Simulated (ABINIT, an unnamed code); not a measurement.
# How the form of the self-energy moves the gap of K2NaInF6 (Fm-3m)

Aim: compare treatments of exchange, screening and correlation for the gap of K2NaInF6 (Fm-3m).

Main program and level: ABINIT 10.8.3; PBEsol and many-body steps on it, plane waves.

This is a report of a sequence of runs, with most program output left out.

### 1. Set-up

Symmetry: Fm-3m, No. 225, cubic system. Conventional cell: a = 8.732 Å, b = 8.732 Å, c = 8.732 Å, α = 90.00°, β = 90.00°, γ = 90.00°. Nearest to K lie 12 F at 3.09 Å. Nearest to Na lie 6 F at 2.27 Å. In has 6 F at 2.10 Å nearest. Nearest to F lie 1 In at 2.10 Å and 1 Na at 2.27 Å and 4 K at 3.09 Å. Farther neighbours and most contacts between anions are not listed.

The cell and positions are those that the Materials Project relaxed with its own functionals (PBE, PBE+U or r2SCAN), kept fixed.

### 2. Empty states on the mesh, 2×2×2 mesh, 473 bands

This step: ABINIT 10.8.3; DFT, PBEsol, plane waves, norm-conserving pseudopotentials.

The sums over transitions need many empty states on a uniform mesh; this step solves for them.

The input, run.abi:

```
acell 3*1.0 Angstrom
rprim 
  0.000000000000 4.365792000000 4.365792000000
  4.365792000000 0.000000000000 4.365792000000
  4.365792000000 4.365792000000 0.000000000000
ntypat 4
znucl 19 11 49 9
natom 10
typat 1 1 2 3 4 4 4 4 4 4
xred 
  0.750000000000 0.750000000000 0.750000000000
  0.250000000000 0.250000000000 0.250000000000
  0.500000000000 0.500000000000 0.500000000000
  0.000000000000 0.000000000000 0.000000000000
  0.759484000000 0.240516000000 0.240516000000
  0.240516000000 0.240516000000 0.759484000000
  0.240516000000 0.759484000000 0.759484000000
  0.240516000000 0.759484000000 0.240516000000
  0.759484000000 0.240516000000 0.759484000000
  0.759484000000 0.759484000000 0.240516000000
pp_dirpath "pseudos"
pseudos "K.upf, Na.upf, In.upf, F.upf"
ecut 38
ngkpt 2 2 2
nshiftk 1
shiftk 0 0 0
kptopt 1
chksymbreak 0
iscf -2
irdden 1
istwfk *1
nband 473
nbdbuf 42
tolwfr 1e-09
nstep 60
prtvol 0
indata_prefix "in"
outdata_prefix "out"
tmpdata_prefix "tmp"
```

Started as:

```bash
> OMP_NUM_THREADS=2 mpirun -n 3 abinit run.abi > log
```

It took 8.2 min on 3 MPI ranks of Intel Xeon Platinum 8259CL at 2.50GHz (Skylake/Cascade Lake), shared host; peak memory 0.71 GiB.

Numbers from this step:

```yaml
gap: 5.132 eV
k_of_the_valence_top: 0, 0, 0
k_of_the_conduction_bottom: 0, 0, 0
least_direct_gap: 5.132 eV
k_points_computed: 3
lowest_point_of_the_top_converged_band_above_the_valence_top: 98.7248 eV
```

On this mesh the gap is 5.132 eV.

The density comes from a self-consistent run that is not shown.

### 3. Screening, 2×2×2 mesh, 202 bands, screening to 141.5 eV

The RPA dielectric matrix is built and inverted for each q.

This step: RPA screening on PBEsol, plane waves, norm-conserving pseudopotentials.

Edit run.abi of step 2 so:

```diff
@@ -28,10 +28,11 @@
 chksymbreak 0
-iscf -2
-irdden 1
 istwfk *1
-nband 473
-nbdbuf 42
-tolwfr 1e-09
-nstep 60
-prtvol 0
+occopt 1
+irdwfk 1
+optdriver 3
+nband 202
+ecuteps 5.2
+inclvkb 2
+awtr 1
+symchi 1
 indata_prefix "in"
```

Started as:

```bash
> OMP_NUM_THREADS=1 mpirun -n 8 abinit run.abi > log
```

Wall time 81 s (8 MPI ranks); peak memory 4.6 GiB.

This step gave:

```yaml
eps_infinity_with_local_fields_on_this_mesh_along_the_program_s_q_direction: 1.983
the_same_without_local_fields: 2.169
plasma_frequency: 27.31 eV
plane_waves_in_the_screening_matrix: 609
```

Local fields lower ε∞ by 9 %. On a Γ-centred mesh this coarse the value itself is usually too large, while a short band sum pulls it down.

### 4. G0W0, Godby-Needs plasmon pole

The self-energy is evaluated for the states that the input lists, and the levels follow from it, in one-shot runs by the linearised quasiparticle equation.

This step: G0W0 on PBEsol, plane waves, norm-conserving pseudopotentials.

Edit run.abi of step 3 so:

```diff
@@ -31,8 +31,15 @@
 irdwfk 1
-optdriver 3
+optdriver 4
 nband 202
+gwcalctyp 0
+ecutsigx 38
+symsigma 1
+nkptgw 1
+kptgw 
+  0.0000000000 0.0000000000 0.0000000000
+bdgw 
+  43 49
 ecuteps 5.2
-inclvkb 2
-awtr 1
-symchi 1
+irdscr 1
+ppmodel 1
 indata_prefix "in"
```

Run time: 21 s. Hardware: 8 MPI ranks; peak memory 3.9 GiB; 2.8 min of CPU time.

Numbers from this step:

- G0W0 gap on the points computed: 8.940 eV
- starting gap on the mesh: 5.132 eV
- k of the valence top: 0, 0, 0
- k of the conduction bottom: 0, 0, 0
- Z at the valence top: 0.808
- Z at the conduction bottom: 0.886
- least direct G0W0 gap on the computed points: 8.940 eV

The gap on the mesh goes from 5.13 eV to 8.94 eV, a correction of +3.81 eV.

### 5. G0W0, Engel-Farid plasmon pole

Edit run.abi of step 4 so:

```diff
@@ -43,3 +43,3 @@
 irdscr 1
-ppmodel 1
+ppmodel 4
 indata_prefix "in"
```

The job ended after 20 s (8 MPI ranks; peak memory 3.6 GiB; 2.7 min of CPU time).

This step gave:

```yaml
g0w0_gap_on_the_points_computed: 8.938 eV
starting_gap_on_the_mesh: 5.132 eV
k_of_the_valence_top: 0, 0, 0
k_of_the_conduction_bottom: 0, 0, 0
z_at_the_valence_top: 0.823
z_at_the_conduction_bottom: 0.897
least_direct_g0w0_gap_on_the_computed_points: 8.938 eV
```

Against G0W0 in ABINIT (2×2×2 mesh, 202 bands, screening to 141.5 eV, Godby-Needs plasmon pole), the gap moves by −0.002 eV.

### 6. G0W0, von der Linden-Horsch plasmon pole

Edit run.abi of step 5 so:

```diff
@@ -43,3 +43,3 @@
 irdscr 1
-ppmodel 4
+ppmodel 3
 indata_prefix "in"
```

Wall time 24 s (8 MPI ranks); peak memory 3.8 GiB.

Numbers from this step:

| Quantity | Value |
| --- | --- |
| G0W0 gap on the points computed | 9.206 eV |
| starting gap on the mesh | 5.132 eV |
| k of the valence top | 0, 0, 0 |
| k of the conduction bottom | 0, 0, 0 |
| least direct G0W0 gap on the computed points | 9.206 eV |

Against G0W0 in ABINIT (2×2×2 mesh, 202 bands, screening to 141.5 eV, Godby-Needs plasmon pole), the gap moves by +0.266 eV.

### 7. One-shot Hartree-Fock

This step: one-shot Hartree-Fock on PBEsol, plane waves, norm-conserving pseudopotentials.

Edit run.abi of step 6 so:

```diff
@@ -32,4 +32,4 @@
 optdriver 4
-nband 202
-gwcalctyp 0
+nband 49
+gwcalctyp 5
 ecutsigx 38
@@ -41,5 +41,4 @@
   43 49
-ecuteps 5.2
-irdscr 1
-ppmodel 3
+ixc_sigma 40
+fftgw 31
 indata_prefix "in"
```

It took 9.1 s on 8 MPI ranks; peak memory 2.8 GiB.

Numbers from this step:

* quasiparticle gap on the points computed: 17.06 eV
* starting gap on the mesh: 5.132 eV
* k of the valence top: 0, 0, 0
* k of the conduction bottom: 0, 0, 0
* least direct quasiparticle gap on the computed points: 17.06 eV

Against G0W0 in ABINIT (2×2×2 mesh, 202 bands, screening to 141.5 eV, Godby-Needs plasmon pole), the gap moves by +8.118 eV.

### 8. Screening, 2×2×2 mesh, 202 bands, screening to 141.5 eV

This step: RPA screening on PBEsol, plane waves, norm-conserving pseudopotentials.

Edit run.abi of step 7 so:

```diff
@@ -31,14 +31,14 @@
 irdwfk 1
-optdriver 4
-nband 49
-gwcalctyp 5
-ecutsigx 38
-symsigma 1
-nkptgw 1
-kptgw 
-  0.0000000000 0.0000000000 0.0000000000
-bdgw 
-  43 49
-ixc_sigma 40
-fftgw 31
+optdriver 3
+nband 202
+ecuteps 5.2
+inclvkb 2
+awtr 1
+symchi 1
+gwcalctyp 2
+nfreqre 16
+freqremax 40 eV
+nfreqim 8
+spmeth 1
+nomegasf 120
 indata_prefix "in"
```

Wall time 2.1 min (8 MPI ranks); peak memory 9.6 GiB; 17 min of CPU time.

Numbers from this step:

```
ε∞ with local fields, on this mesh, along the program's q direction : 1.988
the same without local fields                                       : 2.175
plasma frequency                                                    : 27.31 eV
plane waves in the screening matrix                                 : 609
```

### 9. G0W0, contour deformation

This step: G0W0 on PBEsol, plane waves, norm-conserving pseudopotentials.

Edit run.abi of step 8 so:

```diff
@@ -31,14 +31,14 @@
 irdwfk 1
-optdriver 3
+optdriver 4
 nband 202
+gwcalctyp 2
+ecutsigx 38
+symsigma 1
+nkptgw 1
+kptgw 
+  0.0000000000 0.0000000000 0.0000000000
+bdgw 
+  43 49
 ecuteps 5.2
-inclvkb 2
-awtr 1
-symchi 1
-gwcalctyp 2
-nfreqre 16
-freqremax 40 eV
-nfreqim 8
-spmeth 1
-nomegasf 120
+irdscr 1
 indata_prefix "in"
```

Run time: 19 s. Hardware: 8 MPI ranks; peak memory 4.3 GiB.

This step gave:

* G0W0 gap on the points computed: 8.867 eV
* starting gap on the mesh: 5.132 eV
* k of the valence top: 0, 0, 0
* k of the conduction bottom: 0, 0, 0
* least direct G0W0 gap on the computed points: 8.867 eV

Against G0W0 in ABINIT (2×2×2 mesh, 202 bands, screening to 141.5 eV, Godby-Needs plasmon pole), the gap moves by −0.073 eV.

### 10. Side by side

Times are wall times on 8 MPI ranks of Intel Xeon Platinum 8259CL at 2.50GHz (Skylake/Cascade Lake), shared host, good to a factor of about two. A run's time includes the screening step that it read.

```tsv
run	mesh	bands	screening cutoff (eV)	DFT gap (eV)	gap on the mesh (eV)	direct (eV)	ε∞ used	time
G0W0, Godby-Needs plasmon pole	2×2×2	202	141.5	5.132	8.940	8.940	1.98	1.7 min
G0W0, Engel-Farid plasmon pole	2×2×2	202	141.5	5.132	8.938	8.938	1.98	1.7 min
G0W0, von der Linden-Horsch plasmon pole	2×2×2	202	141.5	5.132	9.206	9.206	1.98	1.8 min
one-shot Hartree-Fock	2×2×2	-	-	5.132	17.058	17.058	-	9.1 s
G0W0, contour deformation	2×2×2	202	141.5	5.132	8.867	8.867	1.99	2.4 min
```

### 11. Outcome

```yaml
g0w0_godby_needs_plasmon_pole: 8.940 eV
g0w0_engel_farid_plasmon_pole: 8.938 eV
g0w0_von_der_linden_horsch_plasmon_pole: 9.206 eV
one_shot_hartree_fock: 17.058 eV
g0w0_contour_deformation: 8.867 eV
known_limits: not at the basis limit; no spin-orbit coupling; coarse k mesh
```

**Reading.** G0W0, Engel-Farid plasmon pole: −0.002 eV against G0W0, Godby-Needs plasmon pole. G0W0, von der Linden-Horsch plasmon pole: +0.266 eV against G0W0, Godby-Needs plasmon pole. One-shot Hartree-Fock: +8.118 eV against G0W0, Godby-Needs plasmon pole. G0W0, contour deformation: −0.073 eV against G0W0, Godby-Needs plasmon pole. Bare exchange alone opens the gap to 17.06 eV; against G0W0, correlation takes back 8.12 eV. Bands and cutoff are finite, so the gap is not at the basis limit. The miss can reach some tenths of an eV and take either sign; the mesh is an error of its own. In the G0W0 runs levels were corrected at 1 k point alone, so a gap called «on the mesh» is the least over those, and an edge elsewhere would be missed. The 2×2×2 mesh is coarse for this cell, which bears on the long-range parts of exchange and screening. The many-body steps are scalar-relativistic: spin-orbit coupling is not in them.

[Paths, hosts, dates, memory and timing lines, banners, echoed tables and standing remarks are left out of the program output.]

[Logs are printed without paths, hosts, clocks, repeated set-up lines and the standing remarks that a program may print on its own settings, such as how far it seeks lower states.]

[Runs of the session that timed out or met a known fault of the program may be left out.]

[Hosts, paths, dates, database ids (printed as entryN), source tags and the programs' standing remarks are cut or masked in the printed files.]

[G0W0 gaps are taken among the corrected bands and points alone; a level outside them can change the order at an edge.]

[Where the unnamed code stands beside ABINIT at settings called matched, ABINIT's density can come from a denser mesh and the files from another edition; pairs whose starting gaps differed by over 0.03 eV were left out, so agreement reads better than it is.]
